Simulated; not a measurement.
# Magnetic state of EuAg2 from several starts, part 2 of 2

Wanted: the moments of EuAg2 and the energy of each order that was tried.

Plane-wave spin-polarised DFT; first run at PBEsol with U = 6 eV on Eu f; each input names its own settings.

So far. Step 2 (Order 1, typed as ferro ++): The run ends ferromagnetic, with moments up to 6.94 μB. Step 3 (Order 2, typed as antiferro +−): The run ends antiferromagnetic, with moments up to 6.94 μB, 0.376 meV an atom above the first run in free energy.

In doubt: couplings from runs with rigid moments are approximate, which bears on exchange couplings and what follows from them.

### Step 5. Start 4: antiferro q=(1/2,1/2,1/2) +−+−

Level of this step: PBEsol with U = 6 eV on Eu f; plane-wave spin-polarised DFT, collinear, default PAW files, self-consistent single point.

A self-consistent run from these starting moments shows which magnetic state they lead to.

The cell is doubled to 12 atoms to hold this order.

input.yaml

```yaml
crystal:
  lattice:
    - [-4.785, 7.534, 8.215]
    - [0.0, 0.0, 8.215]
    - [0.0, 7.534, 0.0]
  atoms:
    - { symbol: Eu, position: [0.0, 0.54, 0.25], spin: 7.0 }
    - { symbol: Eu, position: [0.5, 0.54, 0.25], spin: -7.0 }
    - { symbol: Eu, position: [0.5, 0.46, 0.75], spin: 7.0 }
    - { symbol: Eu, position: [0.0, 0.46, 0.75], spin: -7.0 }
    - { symbol: Ag, position: [0.0, 0.17, 0.06] }
    - { symbol: Ag, position: [0.5, 0.17, 0.06] }
    - { symbol: Ag, position: [0.0, 0.17, 0.44] }
    - { symbol: Ag, position: [0.5, 0.17, 0.44] }
    - { symbol: Ag, position: [0.5, 0.83, 0.94] }
    - { symbol: Ag, position: [0.0, 0.83, 0.94] }
    - { symbol: Ag, position: [0.5, 0.83, 0.56] }
    - { symbol: Ag, position: [0.0, 0.83, 0.56] }
magnetization:
  spin_polarized: true
kpoints:
  mp_grid: { grid: [4, 8, 8] }
hamiltonian:
  xc: pbesol
  hubbard:
    sites: [{ species: Eu, l: f, u_eff: 6.0 }]
    projectors: ortho-atomic
scf:
  occupations: { method: fermi_dirac, width: 0.05 }
checkpoint:
  write: ground.run
  compress: false
  write_wavefunctions: false
  write_every: 100000
```

Command:

```bash
$ dft run input.yaml --threads 4 --pin off --max-ram 8192MiB --backend cpu --events-out ev --progress --plain --runs-dir out
```

Numbers of over 12 decimals in the logs are rounded to 6 here.

The program printed:

```text
[...]
Free energy (F): -94837.730095 eV
[...]
Internal energy: -94837.701875 eV  (E = F + TS)
E sigma→0 (E₀):  -94837.715985 eV
Entropy (-TS):   -0.028220 eV (-2.352 meV/atom)
Fermi energy:    12.987942 eV
[...]
Occupation matrices written to <dir>
[key lines of the parts left out:]
SCF converged after 17 iterations (8 of them in the search for the orbital order of the open f shells)
Magnetization: -0.0000 μB (110.0000 up, 110.0000 down)
```

It took 4.2 min on 4 threads of Arm Neoverse V2, shared host; peak memory 4.2 GiB; 17 min of CPU time.

The run ends antiferromagnetic, with moments up to 6.94 μB, 0.0963 meV an atom below the first run in free energy.

### Step 6. Order 5, typed as antiferro q=(0,1/2,0) +−−+

This order needs a doubled cell of 12 atoms.

This run holds the same structure in another cell (a 12.130 → 6.065 Å, b 8.215 → 12.130 Å, c 7.534 → 6.065 Å, α 90.0 → 133.5°, β 51.6 → 103.2°, γ 47.4 → 94.7°).

input.yaml, the sections that differ from step 5:

```yaml
crystal:
  lattice:
    - [-2.3925, 3.767, 4.1075]
    - [4.785, -7.534, 8.215]
    - [2.3925, 3.767, -4.1075]
  atoms:
    - { symbol: Eu, position: [0.79, 0.27, 0.25], spin: 7.0 }
    - { symbol: Eu, position: [0.79, 0.77, 0.25], spin: -7.0 }
    - { symbol: Eu, position: [0.21, 0.23, 0.75], spin: -7.0 }
    - { symbol: Eu, position: [0.21, 0.73, 0.75], spin: 7.0 }
    - { symbol: Ag, position: [0.23, 0.085, 0.06] }
    - { symbol: Ag, position: [0.23, 0.585, 0.06] }
    - { symbol: Ag, position: [0.61, 0.085, 0.44] }
    - { symbol: Ag, position: [0.61, 0.585, 0.44] }
    - { symbol: Ag, position: [0.77, 0.415, 0.94] }
    - { symbol: Ag, position: [0.77, 0.915, 0.94] }
    - { symbol: Ag, position: [0.39, 0.415, 0.56] }
    - { symbol: Ag, position: [0.39, 0.915, 0.56] }
kpoints:
  mp_grid: { grid: [8, 4, 8] }
# magnetization, hamiltonian, scf, checkpoint: as in step 5
```

The program printed:

```text
Engine: dft, aarch64-unknown-linux-gnu
Pseudopotentials: kind: paw
Pseudopotential: Eu, paw, valence charge 17, recommended cutoff 420 eV (normal), Eu.paw
Pseudopotential: Ag, paw, valence charge 19, recommended cutoff 420 eV (normal), Ag.paw
Functional definition: PBEsol
  exchange = pbesol_x
  correlation = pbesol_c
Crystal: 12 atoms, lattice volume = 296.152 Å³
Basis set: ecut = 420 eV, 5783 PW (Γ)
Bands: 149, of which v1, the nominal top of the filled ones, is band 110 counted from 1 (109 counted from 0)
Symmetry: 4 space group operations
[...]
preconditioner: auto → Kerker (q_TF=auto, 2.596 Å⁻¹)  [metal: Δε(μ)=0.016 eV  Ē_g=11.091 eV  σ=0.050 eV  W_gap=0.08  n_scr=78 (ndim 8)  ℏωp=26.3 eV  f_vac=0.000  D(μ)=3.36/eV (n_scr^D=12)]
spin=Collinear: Kerker preconditioning applied to the charge; magnetization (m = ρ↑ − ρ↓) channel mixes plain (no charge-response kernel on spin).
SCF iter   2: F=—  HF=-94837.733616 eV  |F-HF|=—  |Δ(HF+E_count)|=         —  Δρ=5.76e-4 (↑5.76e-4 ↓5.54e-4)  dr2=3.69e-3  dr2_m=2.52e-4  M=0.000 μB ∫|m|=28.591 μB  β_m=0.30  ethr=3.85e-7  ⟨swp⟩=4.2  Hψ=48391  notcnv=0  defer=5
Mixer restart at iter 2: flushing history
Error: SIGTERM received: cancelled by the caller after 2 completed SCF iterations
```

Run time: 4.9 min. Hardware: 4 threads; peak memory 5 GiB.

The run was cut off at its time limit.

The program's message: “Error: SIGTERM received: cancelled by the caller after 2 completed SCF iterations”

### Step 7. Energies of the orders

Lowest of the starts tried; no proof of the ground state. Ranking, by row:

| typed order | final state | order kept | energy over the lowest (meV an atom) | energy (meV a magnetic atom) | largest moment (μB) | net moment (μB a cell) | atoms |
| --- | --- | --- | --- | --- | --- | --- | --- |
| antiferro q=(1/2,1/2,1/2) +-+- | antiferromagnetic | yes | 0 | 0 | 6.942 | 0 | 12 |
| ferro ++ | ferromagnetic | yes | 0.096 | 0.289 | 6.941 | 14.24 | 6 |
| antiferro +- | antiferromagnetic | yes | 0.472 | 1.417 | 6.94 | 0 | 6 |

### Step 8. Against a Heisenberg model

Couplings from a run on the lowest state (rigid moments), the nearest shells, then any above a tenth of the largest J:

| pair | distance (Å) | mean J (meV) | range within the shell (meV) |
| --- | --- | --- | --- |
| Eu–Eu | 3.82 | 0.297 | 0 |
| Eu–Eu | 4.20 | 0.535 | 0 |
| Eu–Eu | 4.79 | -0.234 | 0 |
| Eu–Eu | 5.33 | -0.175 | 0 |
| Eu–Eu | 6.07 | 0.0315 | 0 |
| Eu–Eu | 6.13 | 0.0158 | 0 |
| Eu–Eu | 7.53 | -0.00591 | 0 |
| Eu–Eu | 7.96 | 0.0450 | 0 |
| Eu–Eu | 9.09 | -0.0540 | 0 |
| Eu–Eu | 9.57 | -0.0709 | 0 |

With E = −Σ J e·e over ordered pairs, summed pair by pair out to 11.44 Å, the orders cost (meV a magnetic atom):

| typed order | self-consistent | from the couplings |
| --- | --- | --- |
| antiferro q=(1/2,1/2,1/2) +-+- | 0.0 | 0.0 |
| ferro ++ | 0.3 | -0.2 |
| antiferro +- | 1.4 | 2.2 |

### Step 9. What came out

```json
{
  "lowest of the finished runs": "antiferromagnetic (typed antiferro q=(1/2,1/2,1/2) +−+−)",
  "largest site moment in that state": "6.94 μB",
  "net moment a cell in that state": "0 μB",
  "next state": "ferromagnetic, 0.289 meV a magnetic atom higher"
}
```

**Reading.** Of the runs that finished, the antiferromagnetic state from the start «antiferro q=(1/2,1/2,1/2) +−+−» lies lowest, with moments up to 6.94 μB, 0.29 meV a magnetic atom below the next, a ferromagnetic state. The two lowest states lie so close that the mesh, the functional or spin–orbit coupling could swap them. The moments on Eu change by no more than 1 % between the orders, so they keep their size. A coupling run on the lowest state with moments reads a negative rotation (-6.2 meV a cell at q = (0.20, -0.10, 0.00) of its cell, a point of a coarse mesh), so another order, collinear or not, may lie lower; for orders in the ranking the self-consistent energies outweigh this reading. The couplings rank the orders otherwise than the self-consistent runs; why was not tested. Not in the ranking, since the run did not finish: «antiferro q=(0,1/2,0) +−+−» and «antiferro q=(0,1/2,0) +−−+». When it was cut, «antiferro q=(0,1/2,0) +−+−» had a Harris–Foulkes energy 0.86 meV an atom below the lowest ranked state, so the ranking may miss the ground state. These are free energies at a smearing of 0.05 eV; extrapolated to zero width the step to the next state is 1.38 meV a magnetic atom.

To bear in mind: Only free energies at a smearing of 0.05 eV are compared; with states at the Fermi level the differences shift at zero width. Only 3 distinct end states were reached, which is no proof of the ground state: further patterns and wavevectors are not in the ranking. The cell is a database entry; whether it is the phase that this substance takes at low temperature was not checked, so the results belong to this structure alone. The 4f shell is half filled, so it carries no orbital moment to first order.

[Logs and program files are shortened in this print: banners, set-up blocks, solver, clock and traceback lines can be left out without a mark of their own.]

[Logs are printed without paths, hosts, clocks, repeated set-up lines and the standing remarks that a program may print on its own settings, such as how far it seeks lower states.]

[Hosts, paths, dates, database ids (printed as entryN), source tags and the programs' standing remarks are cut or masked in the printed files.]

[Where a cell is said to come from a database of computed structures, the database is the Materials Project.]
